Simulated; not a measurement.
# Charge state −1 of Fe_Al in AlN (F-43m), part 2 of 2

How does the lattice of AlN (F-43m) respond to Fe_Al at charge −1, and which states lie at the filling edge? The model is a cell of 54 host atoms with 1 Al taken out and 1 Fe put in.

Plane-wave PAW DFT, r2SCAN; relaxation and single points of a defect supercell at fixed charge in a uniform background.

So far: The structure; Relaxation, r2SCAN.

## Step 3: Levels and charges at this geometry

Level of this step: plane-wave PAW DFT, r2SCAN; single point of a charged defect supercell on the structure relaxed with r2SCAN; PAW set soft_1.

Defect states can disperse in a cell of this size, so the energy is taken again at a 2×2×2 shifted mesh, on the relaxed structure. This run also reports how far each state near the gap is spread, and the spin density at the nuclei.

The sampling is now a 2×2×2 shifted mesh.

qm1_M2.point/input.yaml

```yaml
crystal:
  checkpoint: "../qm1_M2.relax.run"
  host: checkpoint
total_charge: -1
basis:
  ecutwfc: 500
  xc_grid: 2
hamiltonian:
  xc: r2scan
  pseudopotentials: { kind: paw, paw: { folder: soft_1 } }
kpoints:
  mp_grid: { grid: [2, 2, 2], shift: [0.5, 0.5, 0.5] }
magnetization:
  spin_polarized: true
  initial_magnetization: 2
  spin_locking: { lock_magnetization: hard }
scf:
  occupations: { method: fermi_dirac, width: 0.01 }
  max_iter: 100
output:
  forces: true
  eigenvalues: true
  charged_corrections:
    epsilon: 4.64
    static_epsilon: 8.51
    defect_position: [0.333333, 0.666667, 0.666667]
  eigenstates: { localisation: true }
  populations: true
  efg: {}
checkpoint:
  read: "../qm1_M2.relax.run"
  write: "../qm1_M2.point.run"
  compress: false
  write_wavefunctions: false
  write_every: 100000
```

Command:

```bash
> dft run input.yaml --threads 4 --pin off --max-ram 7536MiB --backend cpu --events-out ev --progress --plain --runs-dir out
```

Numbers of over 12 decimals in the logs are rounded to 6 here.

The log of the run:

```text
[...]
crystal.checkpoint: the structure is that of <dir>, a `relax` run, at its step 7: its result, under r2scan at a charge of -1 e; 54 atoms read, 1 with a starting moment; crystal.structure_sha256 for this input is
[...]
Crystal: 54 atoms, lattice volume = 563.102 Å³
Basis set: ecut = 500 eV, 14331 PW (Γ), exchange–correlation on 144×144×144 points (8 copies of the dense FFT grid, shifted against one another)
Bands: 170, of which v1, the nominal top of the filled ones, is band 115 counted from 1 (114 counted from 0)
Symmetry: 1 space group operations
[...]
k-points: 4 of 8 (time reversal used)
[...]
Stability of the state it starts from, as read at its close in the collinear treatment: not read, because the mixer in use, unlike msr1, does not test its closes by its own steps (another_mixer); its run was given moments
Starting moments: Σ|m| = 2 μB on 1 of 54 sites; this step starts from the density that it was given
[...]
SCF iter  38: F=—  HF=-28998.826801 eV  |F-HF|=—  |Δ(HF+E_count)|=   2.99e-5  Δρ=2.54e-5 (↑2.32e-5 ↓2.54e-5)  dr2=2.40e-6  dr2_τ=1.58e-7  dr2_m=1.17e-6  M=2.000 μB ∫|m|=2.481 μB  ethr=6.44e-11  ⟨swp⟩=6.0  Hψ=7789  notcnv=0
[...]
iteration 38: the SCF's residuals had fallen too slowly under its mixing. It goes on by minimising its free energy, and can end on another state than longer mixing would; [...]
SCF iter  39: F=—  HF=-28998.826817 eV  |F-HF|=—  |Δ(HF+E_count)|=   1.67e-5  Δρ=8.39e-6 (↑8.39e-6 ↓8.29e-6)  dr2=5.10e-7  dr2_τ=2.90e-8  dr2_m=1.84e-7  M=2.000 μB ∫|m|=2.481 μB  ethr=6.44e-11  ⟨swp⟩=3.5  Hψ=8279  notcnv=0
[...]
SCF iter  46: F=-28998.832287 eV  HF=-28998.832287 eV  |F-HF|=4.82e-9  |Δ(HF+E_count)|=  7.28e-12  Δρ=1.08e-6 (↑1.08e-6 ↓9.99e-7)  dr2=1.34e-8  dr2_τ=3.36e-10  dr2_m=2.65e-9  M=2.000 μB ∫|m|=2.514 μB  ethr=5.82e-12  ⟨swp⟩=1.0  Hψ=4592  notcnv=0
SCF 1 converged in 46 iterations: F = -28998.832287 eV  dr2 = 1.34e-8
[...]
SCF converged after 46 iterations
Stability not told: the SCF's own minimisation came to no verdict on its close, and a probe of this close did not settle it; the lowest value that the minimisation read is 3.1e-2 (residual 2.9e-3): no lower mode is shown, and none is ruled out
Magnetization: 2.0000 μB (116.0000 up, 114.0000 down)
Absolute magnetization: 2.6617 μB (∫|ρ↑−ρ↓|, with the PAW one-centre terms)
[...]
Per-site moments (μB) at R_I (Å): [(4.458648343625602e-5, 0.778446), (2.298432761049502e-5, 0.781112), (3.886217573841316e-5, 0.778537), [... 51 left out ...]
Free energy (F): -28998.832287 eV
[...]
Internal energy: -28998.832287 eV  (E = F + TS)
E sigma→0 (E₀):  -28998.832287 eV
Fermi energy:    9.916641 (↑ 9.653373, ↓ 10.275334) eV
[...]
--- Forces (eV/Å), atoms counted from 1 ---
  atom   1  Al     0.05970557     0.04063777     0.04135724
  atom   2  N     -0.05085186    -0.04588852    -0.03350352
  [... 10 atoms left out ...]
  atom  13  Al     0.04058161     0.01848196     0.00119065
  [... 3 atoms left out ...]
  atom  17  Al     0.03460921     0.03010013     0.08089377
  atom  18  N      0.06553737    -0.03995284     0.07170362
  [... 6 atoms left out ...]
  atom  25  Al     0.03234602     0.06103641     0.06988016
  [... 3 atoms left out ...]
  atom  29  Al     0.02831880    -0.01082622     0.02044923
  atom  30  N     -0.03646560    -0.02462915     0.10793744
  [... 3 atoms left out ...]
  atom  34  N     -0.07577583    -0.00257414     0.00236653
  atom  35  Fe     0.06239167     0.06560510    -0.13677236
  atom  36  N     -0.08197891    -0.08044497    -0.10866541
  [... 10 atoms left out ...]
  atom  47  Al     0.03450352     0.10899299     0.00140174
  [... 7 atoms left out ...]
  max |Σ_I F_I| component: 6.04e-3 eV/Å
--- PAW observables at the nuclei: V_zz in 10²¹ V/m², potentials from the cell's mean, atoms counted from 1 ---
  [... 24 lines on atoms farther from the defect left out ...]
  atom  13  Al V_zz =    -1.053213   η = 0.3326   by run symmetry: allowed
            electrostatic potential = -1231.140032 V   contact ρ = 10108.327625 e/Å³   contact ρ_s (e/Å³): all electrons +0.046351, valence +0.045377
  [... 6 lines on atoms farther from the defect left out ...]
  atom  17  Al V_zz =    -0.889169   η = 0.2760   by run symmetry: allowed
[...]
atom  18  N  V_zz =    +0.342678   η = 0.5450   by run symmetry: allowed
[...]
atom  25  Al V_zz =    -0.797896   η = 0.2639   by run symmetry: allowed
[...]
atom  29  Al V_zz =    -0.773481   η = 0.2286   by run symmetry: allowed
[...]
atom  30  N  V_zz =    +0.827687   η = 0.0848   by run symmetry: allowed
[...]
atom  34  N  V_zz =    +0.677884   η = 0.5409   by run symmetry: allowed
[...]
atom  35  Fe V_zz =   +14.064565   η = 0.3467   by run symmetry: allowed
[...]
atom  36  N  V_zz =    +0.373415   η = 0.3723   by run symmetry: allowed
[...]
atom  47  Al V_zz =    -0.864947   η = 0.2608   by run symmetry: allowed
[...]
--- Charged-cell corrections in eV (Makov–Payne, q = -1.000 e, ε = 4.640 of the electrons, 8.510 with the ions) ---
[...]
E_corr1          = +0.542727  (monopole, q²α_M/2εL)
  F Makov-Payne    = n/a  (the rows are of the electrons' constant alone; dft place-levels tells what screens the charge)
[...]
--- Band table (eV; the first three rows and the last of 8) ---
[...]
[... further k-points left out ...]
--- Löwdin populations: 54 sites ---
  site symbol       q [e]    m [muB]
     0     Al      1.9001     0.0002
     1      N      6.0529     0.0000
  [... 10 atoms left out ...]
    12     Al      1.9221     0.0112
  [... 3 atoms left out ...]
    16     Al      1.9166     0.0089
    17      N      6.0777     0.0536
  [... 6 atoms left out ...]
    24     Al      1.9176     0.0016
  [... 3 atoms left out ...]
    28     Al      1.9155     0.0057
    29      N      6.0473    -0.0304
  [... 3 atoms left out ...]
    33      N      6.0754     0.0597
    34     Fe     14.9056     1.6957
    35      N      6.0830     0.0472
  [... 10 atoms left out ...]
    46     Al      1.9196     0.0058
  [... 7 atoms left out ...]
  spilling = 0.008081 (of n_electrons = 230.000000)
```

Wall time 15 min (4 threads of Arm Neoverse V2, shared host); peak memory 4.1 GiB.

Under r2SCAN at a 2×2×2 shifted mesh the largest force component on this structure is 0.14 eV/Å, so it isn't at rest in these settings.

States next to the filling edge at the first k-point, on the run's own zero (eigenstates.tsv). The participation number counts the atoms that a state is spread over, of 54; bands count from 0.

```
spin  band  energy (eV)  occupation  participation  largest share on  share
down   108        6.536        1.00           29.6               N36   0.06
down   109        6.600        1.00           24.8               N18   0.11
down   110        6.700        1.00           33.0               N54   0.05
down   111        6.771        1.00           22.0               N18   0.11
down   112        9.001        1.00            2.0              Fe35   0.69
down   113        9.654        1.00            1.5              Fe35   0.82
down   114       11.098        0.00            2.4              Fe35   0.64
down   115       11.360        0.00            3.7              Fe35   0.51
down   116       11.468        0.00            4.2              Fe35   0.48
down   117       12.115        0.00           44.0              Fe35   0.06
down   118       12.137        0.00           45.3              Fe35   0.06
  up   110        6.675        1.00           30.7                N2   0.05
  up   111        6.686        1.00           31.2               N54   0.05
  up   112        8.005        1.00            2.4              Fe35   0.63
  up   113        8.557        1.00            2.6              Fe35   0.60
  up   114        9.107        1.00            2.0              Fe35   0.70
  up   115        9.185        1.00            2.8              Fe35   0.58
  up   116       10.287        0.00            2.2              Fe35   0.66
  up   117       11.988        0.00           48.9              Al37   0.03
  up   118       12.059        0.00           48.7              Al11   0.03
  up   119       12.091        0.00           48.1               Al9   0.03
  up   120       12.142        0.00           53.4               N40   0.02
```

Under r2SCAN at the first k-point of a 2×2×2 shifted mesh, the highest filled state is spin down, spread over 1 of 54 atoms, and the lowest empty one, 0.63 eV above it, is spin up, spread over 2 of 54 atoms.

Löwdin populations of the atoms near the centre, and their excess over far atoms of the same element, which can also hold differences between inequivalent host sites (the log counts sites from 0):

| atom | distance from the centre (Å) | electrons | excess |
| --- | --- | --- | --- |
| Fe35 | 0.03 | 14.906 | - |
| N30 | 1.98 | 6.047 | -0.010 |
| N18 | 1.99 | 6.078 | 0.020 |
| N34 | 2.00 | 6.075 | 0.018 |
| N36 | 2.03 | 6.083 | 0.026 |
| Al25 | 3.07 | 1.918 | 0.018 |
| Al13 | 3.07 | 1.922 | 0.022 |
| Al17 | 3.08 | 1.917 | 0.017 |

The largest moments in the atoms' spheres: Fe35 1.49, N34 0.04, N18 0.02, N36 0.02, N30 -0.01, N54 0.01 μB.

Isotropic hyperfine couplings from the contact spin densities (Fermi contact term with core polarisation, no dipolar part), the largest:

| atom | isotope | distance from the centre (Å) | contact spin density (e/Å³) | A (MHz) |
| --- | --- | --- | --- | --- |
| Fe35 | 57Fe | 0.03 | -0.944 | -10.1 |
| Al23 | 27Al | 3.10 | -0.0929 | -8.0 |
| Al21 | 27Al | 3.09 | 0.0902 | 7.8 |
| Al5 | 27Al | 3.08 | -0.0735 | -6.4 |
| Al29 | 27Al | 3.08 | 0.0725 | 6.3 |
| Al47 | 27Al | 3.08 | 0.0636 | 5.5 |
| N18 | 14N | 1.99 | 0.180 | 4.3 |
| Al13 | 27Al | 3.07 | 0.0464 | 4.0 |
| N36 | 14N | 2.03 | 0.163 | 3.9 |
| Al31 | 27Al | 3.09 | 0.0397 | 3.4 |

From the caveats of place-levels on the r2SCAN run of this state at a 2×2×2 shifted mesh, each cut to its opening words:

- charge −1 (2 μB): its alignment with the host at atomic sites is doubtful: the mean over the far sites moves by +0.1679 eV from their farther parts to their nearer, more than [...]
- charge −1 (2 μB): flagged: stability check not made

## Step 4: Summary of results

```
charge                                                                 : −1
total moment                                                           : 2.00 μB, locked in the input
energy over the lowest state of this charge, uncorrected               : 1.03 eV
energy gained in the first finished relaxation of this state as set up : 2.17 eV, from the randomly displaced start
largest displacement from the ideal sites                              : 0.13 Å
neighbours of Fe35                                                     : N 1.97, N 2.01, N 2.01, N 2.01, Al 3.06, Al 3.06, Al 3.06, Al 3.06, Al 3.08, Al 3.08, Al 3.09, Al 3.09, Al 3.10, Al 3.10 Å
correction by place-levels, image charge and alignment (r2SCAN)        : 0.11 eV
move of Fe35 off its site                                              : 0.03 Å
highest filled state at the first k-point                              : spin down, spread over 1 of 54 atoms
lowest empty state at the first k-point                                : 0.63 eV above it, spin up, spread over 2 of 54 atoms
largest moment in an atom's sphere                                     : 1.49 μB on Fe35
largest contact hyperfine coupling                                     : -10.1 MHz (57Fe, Fe35)
```

What this shows: At charge −1 the cell relaxes by 2.17 eV from its start (a figure that depends in part on that start) in its first finished relaxation; after the last one (r2SCAN) atoms stand up to 0.13 Å from the ideal sites; at the first k-point the highest filled state is spread over 1 of 54 atoms and the lowest empty one lies 0.63 eV above it. place-levels (r2SCAN) holds charge −1 at 4 μB (lowest), 2 μB (1.04 eV over the lowest) and 0 μB (2.40 eV over the lowest), and puts (0/−1) at 3.32 eV above the valence top, with a gap of 3.92 eV. Another run of this charge, with another spin or start, lies 1.03 eV lower under r2SCAN at a 2×2×2 shifted mesh, so this is not the ground state. The energy fell by 2.170 eV from the randomly displaced start; against the sites as typed, N36 ends farthest off, by 0.13 Å, once the mean shift is taken out. Keep in mind: r2SCAN makes the gap too small and tends to spread out bound carriers; force components of up to 0.14 eV/Å remain in a run at the final settings.

[Logs are printed without paths, hosts, clocks, repeated set-up lines and the standing remarks that a program may print on its own settings, such as how far it seeks lower states.]

[Hosts, paths, dates, database ids (printed as entryN), source tags and the programs' standing remarks are cut or masked in the printed files.]

[A defect's name tells the site on which it was built; relaxed atoms can leave that site.]

[For some hosts the program warned that the k-mesh of the response run may be too coarse for force constants and the static dielectric constant; such warnings are not shown here.]
